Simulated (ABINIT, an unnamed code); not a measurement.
# PbBrCl (P4/nmm): G0W0 with ABINIT, start to end, part 3 of 3

How does a plane-wave GW calculation on PbBrCl (P4/nmm) run from the first input to the gap?

ABINIT 10.8.3; LDA and many-body steps on it, plane waves. Known limits of the many-body steps: not at the basis limit; no spin-orbit coupling; coarse k mesh.

So far. Step 3 (Bands along the symmetry lines): The gap is 2.894 eV, −0.053 eV from the run before at this level. Step 4 (Empty states on the mesh, 2×2×1 mesh, 362 bands): On this mesh the gap is 3.637 eV. The earlier step found 2.947 eV, so this mesh misses an edge.

### Step 5. Screening, 2×2×1 mesh, 330 bands, screening to 176.9 eV

The RPA dielectric matrix is built and inverted for each q.

This step: RPA screening on LDA, plane waves, norm-conserving pseudopotentials.

The input, run.abi:

```
acell 3*1.0 Angstrom
rprim 
  4.703055000000 0.000000000000 0.000000000000
  0.000000000000 4.703055000000 0.000000000000
  0.000000000000 0.000000000000 7.902407000000
ntypat 3
znucl 82 35 17
natom 6
typat 1 1 2 2 3 3
xred 
  0.500000000000 0.000000000000 0.766938000000
  0.000000000000 0.500000000000 0.233062000000
  0.000000000000 0.500000000000 0.635174000000
  0.500000000000 0.000000000000 0.364826000000
  0.000000000000 0.000000000000 0.000000000000
  0.500000000000 0.500000000000 0.000000000000
pp_dirpath "pseudos"
pseudos "Pb.upf, Br.upf, Cl.upf"
ecut 34
ngkpt 2 2 1
nshiftk 1
shiftk 0 0 0
kptopt 1
chksymbreak 0
istwfk *1
occopt 1
irdwfk 1
optdriver 3
nband 330
ecuteps 6.5
inclvkb 2
awtr 1
symchi 1
indata_prefix "in"
outdata_prefix "out"
tmpdata_prefix "tmp"
```

On the command line:

```console
$ OMP_NUM_THREADS=1 mpirun -n 4 abinit run.abi > log
```

Numbers of over 12 decimals in the logs are rounded to 6 here.

Output:

```text
.Version 10.8.3 of ABINIT. v10.8.2 released Aug 2026.

 Symmetries : space group P4/n m m (#129); Bravais tP (primitive tetrag.)
[... echo of the input left out ...]
== DATASET  1 ==================================================================
-   mpi_nproc: 4, omp_nthreads: 1 (-1 if OMP is not activated)

--- !DatasetInfo
iteration_state: {dtset: 1, }
dimensions: {natom: 6, nkpt: 3, mband: 330, nsppol: 1, nspinor: 1, nspden: 1, mpw: 11227, }
cutoff_energies: {ecut:  34.0, pawecutdg:  -1.0, }
electrons: {nelect:   9.20000000E+01, charge:   0.00000000E+00, occopt:   1.00000000E+00, tsmear:   1.00000000E-02, }

 SCREENING: Calculation of the susceptibility and dielectric matrices

 Based on a program developped by R.W. Godby, V. Olevano, G. Onida, and L. Reining.
 Incorporated in ABINIT by V. Olevano, G.-M. Rignanese, and M. Torrent.
.Using double precision arithmetic ; gwpc =  8

[... cell and pseudopotentials left out ...]
--------------------------------------------------------------------------------

 ==== K-mesh for the wavefunctions ====
 Number of points in the irreducible wedge :     3
[... list of points left out ...]
 Together with 16 symmetry operations and time-reversal symmetry
 yields     4 points in the full Brillouin Zone.

 ==== Q-mesh for the screening function ====
 Number of points in the irreducible wedge :     3
[... list of points left out ...]
 Together with 16 symmetry operations and time-reversal symmetry
 yields     4 points in the full Brillouin Zone.

 setmesh: FFT mesh size selected  =    36x   36x   60
          total number of points  =        77760

 vcoul_init : cutoff-mode = AUXILIARY_FUNCTION
 q-points for optical limit:   1
     1)      0.000010    0.000020    0.000030

- screening: taking advantage of time-reversal symmetry
- Maximum band index for partially occupied states nbvw = 46
- Remaining bands to be divided among processors   nbcw = 284
- Number of bands treated by each node ~71

 Number of electrons calculated from density =   92.0000; Expected =   92.0000
 average of density, n =  0.077996
 r_s =    1.4519
 omega_plasma =   26.9396 [eV]

 calculating chi0 at frequencies [eV] :
  1    0.000000E+00    0.000000E+00
  2    0.000000E+00    2.693962E+01

--------------------------------------------------------------------------------
  q-point number  1        q = ( 0.000000, 0.000000, 0.000000) [r.l.u.]
--------------------------------------------------------------------------------
[... chi0 elements left out ...]
 For q-point:  0.000010 0.000020 0.000030
  dielectric constant =   5.9147
  dielectric constant without local fields =   6.8327

  Average fulfillment of the sum rule on Im[epsilon] for q-point    1 :     69.38  [%]
[... wings left out ...]
  q-point number  2        q = ( 0.500000, 0.000000, 0.000000) [r.l.u.]
--------------------------------------------------------------------------------
[... chi0 elements left out ...]
  Average fulfillment of the sum rule on Im[epsilon] for q-point    2 :     71.86  [%]

 [... 1 further q-points ...]
```

Numbers from this step:

```
ε∞ with local fields, on this mesh, along the program's q direction : 5.915
the same without local fields                                       : 6.833
plasma frequency                                                    : 26.94 eV
plane waves in the screening matrix                                 : 937
```

Local fields lower ε∞ by 13 %. On a Γ-centred mesh this coarse the value itself is usually too large, while a short band sum pulls it down.

### Step 6. Self-energy, 2×2×1 mesh, 330 bands, screening to 176.9 eV

The self-energy is evaluated for the states that the input lists, and the levels follow from it, in one-shot runs by the linearised quasiparticle equation.

This step: G0W0 on LDA, plane waves, norm-conserving pseudopotentials.

run.abi: that of step 5 with these lines changed.

```diff
@@ -27,8 +27,19 @@
 irdwfk 1
-optdriver 3
+optdriver 4
 nband 330
+gwcalctyp 0
+ecutsigx 34
+symsigma 1
+nkptgw 3
+kptgw 
+  0.5000000000 0.5000000000 0.0000000000
+  0.5000000000 0.0000000000 0.0000000000
+  0.0000000000 0.0000000000 0.0000000000
+bdgw 
+  45 48
+  45 48
+  44 49
 ecuteps 6.5
-inclvkb 2
-awtr 1
-symchi 1
+irdscr 1
+ppmodel 1
 indata_prefix "in"
```

Output:

```text
.Version 10.8.3 of ABINIT. v10.8.2 released Aug 2026.

 Symmetries : space group P4/n m m (#129); Bravais tP (primitive tetrag.)
[... echo of the input left out ...]
== DATASET  1 ==================================================================
-   mpi_nproc: 4, omp_nthreads: 1 (-1 if OMP is not activated)

--- !DatasetInfo
iteration_state: {dtset: 1, }
dimensions: {natom: 6, nkpt: 3, mband: 330, nsppol: 1, nspinor: 1, nspden: 1, mpw: 11227, }
cutoff_energies: {ecut:  34.0, pawecutdg:  -1.0, }
electrons: {nelect:   9.20000000E+01, charge:   0.00000000E+00, occopt:   1.00000000E+00, tsmear:   1.00000000E-02, }

 SIGMA: Calculation of the GW corrections

 Based on a program developped by R.W. Godby, V. Olevano, G. Onida, and L. Reining.
 Incorporated in ABINIT by V. Olevano, G.-M. Rignanese, and M. Torrent.
.Using double precision arithmetic ; gwpc =  8

[... cell and pseudopotentials left out ...]
--------------------------------------------------------------------------------

 ==== K-mesh for the wavefunctions ====
 Number of points in the irreducible wedge :     3
[... list of points left out ...]
 Together with 16 symmetry operations and time-reversal symmetry
 yields     4 points in the full Brillouin Zone.

 ==== Q-mesh for screening function ====
 Number of points in the irreducible wedge :     3
[... list of points left out ...]
 Together with 16 symmetry operations and time-reversal symmetry
 yields     4 points in the full Brillouin Zone.

 vcoul_init : cutoff-mode = AUXILIARY_FUNCTION
 q-points for optical limit:   1
     1)      0.000010    0.000020    0.000030
 setmesh: FFT mesh size selected  =    48x   48x   80
          total number of points  =       184320

 Number of electrons calculated from density =   92.0000; Expected =   92.0000
 average of density, n =  0.077996
 r_s =    1.4519
 omega_plasma =   26.9396 [eV]

 === KS Band Gaps ===
  >>>> For spin  1
   Minimum direct gap =   3.7480 [eV], located at k-point      :   0.5000  0.0000  0.0000
   Fundamental gap    =   3.6374 [eV], Top of valence bands at :   0.5000  0.5000  0.0000
                                       Bottom of conduction at :   0.5000  0.0000  0.0000
 SIGMA fundamental parameters:
 PLASMON POLE MODEL  1
 number of plane-waves for SigmaX                11227
 number of plane-waves for SigmaC and W            937
 number of plane-waves for wavefunctions         11227
 number of bands                                   330
 number of independent spin polarizations            1
 number of spinorial components                      1
 number of k-points in IBZ                           3
 number of q-points in IBZ                           3
 number of symmetry operations                      16
 number of k-points in BZ                            4
 number of q-points in BZ                            4
 number of frequencies for dSigma/dE                 9
 frequency step for dSigma/dE [eV]                0.25
 number of omega for Sigma on real axis              0
 max omega for Sigma on real axis  [eV]           0.00
 zcut for avoiding poles [eV]                     0.10

 EPSILON^-1 parameters (SCR file):
 dimension of the eps^-1 matrix on file            937
 dimension of the eps^-1 matrix used               937
 number of plane-waves for wavefunctions         11227
 number of bands                                   330
 number of q-points in IBZ                           3
 number of frequencies                               2
 number of real frequencies                          1
 number of imag frequencies                          1

 matrix elements of self-energy operator (all in [eV])

 Perturbative Calculation

--- !SelfEnergy_ee
iteration_state: {dtset: 1, }
kpoint     : [   0.500,    0.500,    0.000, ]
spin       : 1
KS_gap     :    4.315
QP_gap     :    6.144
Delta_QP_KS:    1.829
data: !SigmaeeData |
     Band     E0 <VxcDFT>   SigX SigC(E0)      Z dSigC/dE  Sig(E)    E-E0       E
       45   2.474 -15.003 -19.261   2.764   0.788  -0.270 -16.179  -1.177   1.298
       46   2.474 -15.003 -19.261   2.764   0.788  -0.270 -16.179  -1.177   1.298
       47   6.790 -12.424  -8.155  -3.467   0.812  -0.231 -11.772   0.652   7.442
       48   6.790 -12.424  -8.155  -3.467   0.812  -0.231 -11.772   0.652   7.442

--- !SelfEnergy_ee
iteration_state: {dtset: 1, }
kpoint     : [   0.500,    0.000,    0.000, ]
spin       : 1
KS_gap     :    3.748
QP_gap     :    5.449
Delta_QP_KS:    1.701
data: !SigmaeeData |
     Band     E0 <VxcDFT>   SigX SigC(E0)      Z dSigC/dE  Sig(E)    E-E0       E
       45   2.364 -14.808 -18.880   2.706   0.785  -0.274 -15.880  -1.072   1.292
       46   2.364 -14.808 -18.880   2.706   0.785  -0.274 -15.880  -1.072   1.292
       47   6.112 -11.641  -7.504  -3.364   0.814  -0.229 -11.013   0.629   6.740
       48   6.112 -11.641  -7.504  -3.364   0.814  -0.229 -11.013   0.629   6.740

--- !SelfEnergy_ee
iteration_state: {dtset: 1, }
kpoint     : [   0.000,    0.000,    0.000, ]
spin       : 1
KS_gap     :    4.347
QP_gap     :    6.127
Delta_QP_KS:    1.780
data: !SigmaeeData |
     Band     E0 <VxcDFT>   SigX SigC(E0)      Z dSigC/dE  Sig(E)    E-E0       E
       44   2.048 -14.201 -18.587   2.796   0.788  -0.269 -15.454  -1.253   0.795
       45   2.048 -14.201 -18.587   2.796   0.788  -0.269 -15.454  -1.253   0.795
       46   2.063 -14.126 -18.026   2.484   0.794  -0.259 -15.251  -1.125   0.938
       47   6.410 -11.912  -7.579  -3.531   0.817  -0.224 -11.258   0.654   7.065
       48   6.504 -12.003  -7.677  -3.440   0.813  -0.230 -11.283   0.720   7.224
       49   6.504 -12.003  -7.677  -3.440   0.813  -0.230 -11.283   0.720   7.224

 New Fermi energy :        1.599215E-01 Ha ,    4.351685E+00 eV

 === QP Band Gaps ===
  >>>> For spin  1
   Minimum direct gap =   5.4486 [eV], located at k-point      :   0.5000  0.0000  0.0000
   Fundamental gap    =   5.4426 [eV], Top of valence bands at :   0.5000  0.5000  0.0000
                                       Bottom of conduction at :   0.5000  0.0000  0.0000

== END DATASET(S) ==============================================================
================================================================================

 -outvars: echo values of variables after computation  --------
           etotal      0.0000000000E+00
            nband         330
             nkpt           3
          spgroup         129
 [... the other variables as echoed above ...]

 Calculation completed.
```

Numbers from this step:

```yaml
g0w0_gap_on_the_points_computed: 5.442 eV
starting_gap_on_the_mesh: 3.637 eV
k_of_the_valence_top: 0.5, 0.5, 0
k_of_the_conduction_bottom: 0.5, 0, 0
z_at_the_valence_top: 0.788
z_at_the_conduction_bottom: 0.814
least_direct_g0w0_gap_on_the_computed_points: 5.448 eV
```

The gap on the mesh goes from 3.64 eV to 5.44 eV, a correction of +1.80 eV. The start differs from the 2.95 eV found before because the two sample other k points.

Limits: finite bands, cutoff and mesh; no spin-orbit coupling; coarse k mesh. v1 is the top filled band, c1 the lowest empty one. Levels before and after the correction, in eV, zero at the valence-band top of each column:

```
           conduction bottom  valence top
Kohn-Sham               3.64         0.00
     G0W0               5.44         0.00
```

```csv
,level,energy (eV)
Kohn-Sham,(0.5 0.5 0) v2-v1,0.000
Kohn-Sham,(0.5 0.5 0) c1-c2,4.315
Kohn-Sham,(0.5 0 0) v2-v1,-0.110
Kohn-Sham,(0.5 0 0) c1-c2,3.637
G0W0,(0.5 0.5 0) v2-v1,0.000
G0W0,(0.5 0.5 0) c1-c2,6.144
G0W0,(0.5 0 0) v2-v1,-0.006
G0W0,(0.5 0 0) c1-c2,5.442
```

### Step 8. Results

```
LDA gap                              : 2.89 eV, indirect
G0W0 gap on the mesh                 : 5.44 eV
G0W0 gap over the zone (rigid shift) : 4.70 eV
GW settings                          : 2×2×1 mesh, 330 bands, screening to 176.9 eV, Godby-Needs plasmon pole
known limits                         : not at the basis limit; no spin-orbit coupling; coarse k mesh
```

**Reading.** G0W0 moves the gap on the mesh from 3.64 eV to 5.44 eV (+1.80 eV), with Z of 0.79 and 0.81 at the edges. The mesh misses the band edges by 0.74 eV in all; a rigid shift gives 4.70 eV for the zone. Local fields lower the RPA ε∞ on this mesh from 6.83 to 5.91; a Γ-centred mesh this coarse tends to raise both, most where the direct gap is narrow, while a short band sum lowers them. Bands and cutoff are finite, so the gap is not at the basis limit. The miss can reach some tenths of an eV and take either sign; the mesh is an error of its own. A denser mesh or path gives a starting gap of 2.89 eV: the GW mesh misses a band edge, so its gaps are not the fundamental one. The 2×2×1 mesh is coarse for this cell, which bears on the long-range parts of exchange and screening. Where an edge is built on 6p states of lead, bismuth or thallium, scalar-relativistic gaps usually stand too wide, by a few tenths to over one eV. The many-body steps are scalar-relativistic: spin-orbit coupling is not in them.

[Paths, hosts, dates, memory and timing lines, banners, echoed tables and standing remarks are left out of the program output.]

[Logs are printed without paths, hosts, clocks, repeated set-up lines and the standing remarks that a program may print on its own settings, such as how far it seeks lower states.]

[Runs of the session that timed out or met a known fault of the program may be left out.]

[Hosts, paths, dates, database ids (printed as entryN), source tags and the programs' standing remarks are cut or masked in the printed files.]

[G0W0 gaps are taken among the corrected bands and points alone; a level outside them can change the order at an edge.]

[Where the unnamed code stands beside ABINIT at settings called matched, ABINIT's density can come from a denser mesh and the files from another edition; pairs whose starting gaps differed by over 0.03 eV were left out, so agreement reads better than it is.]
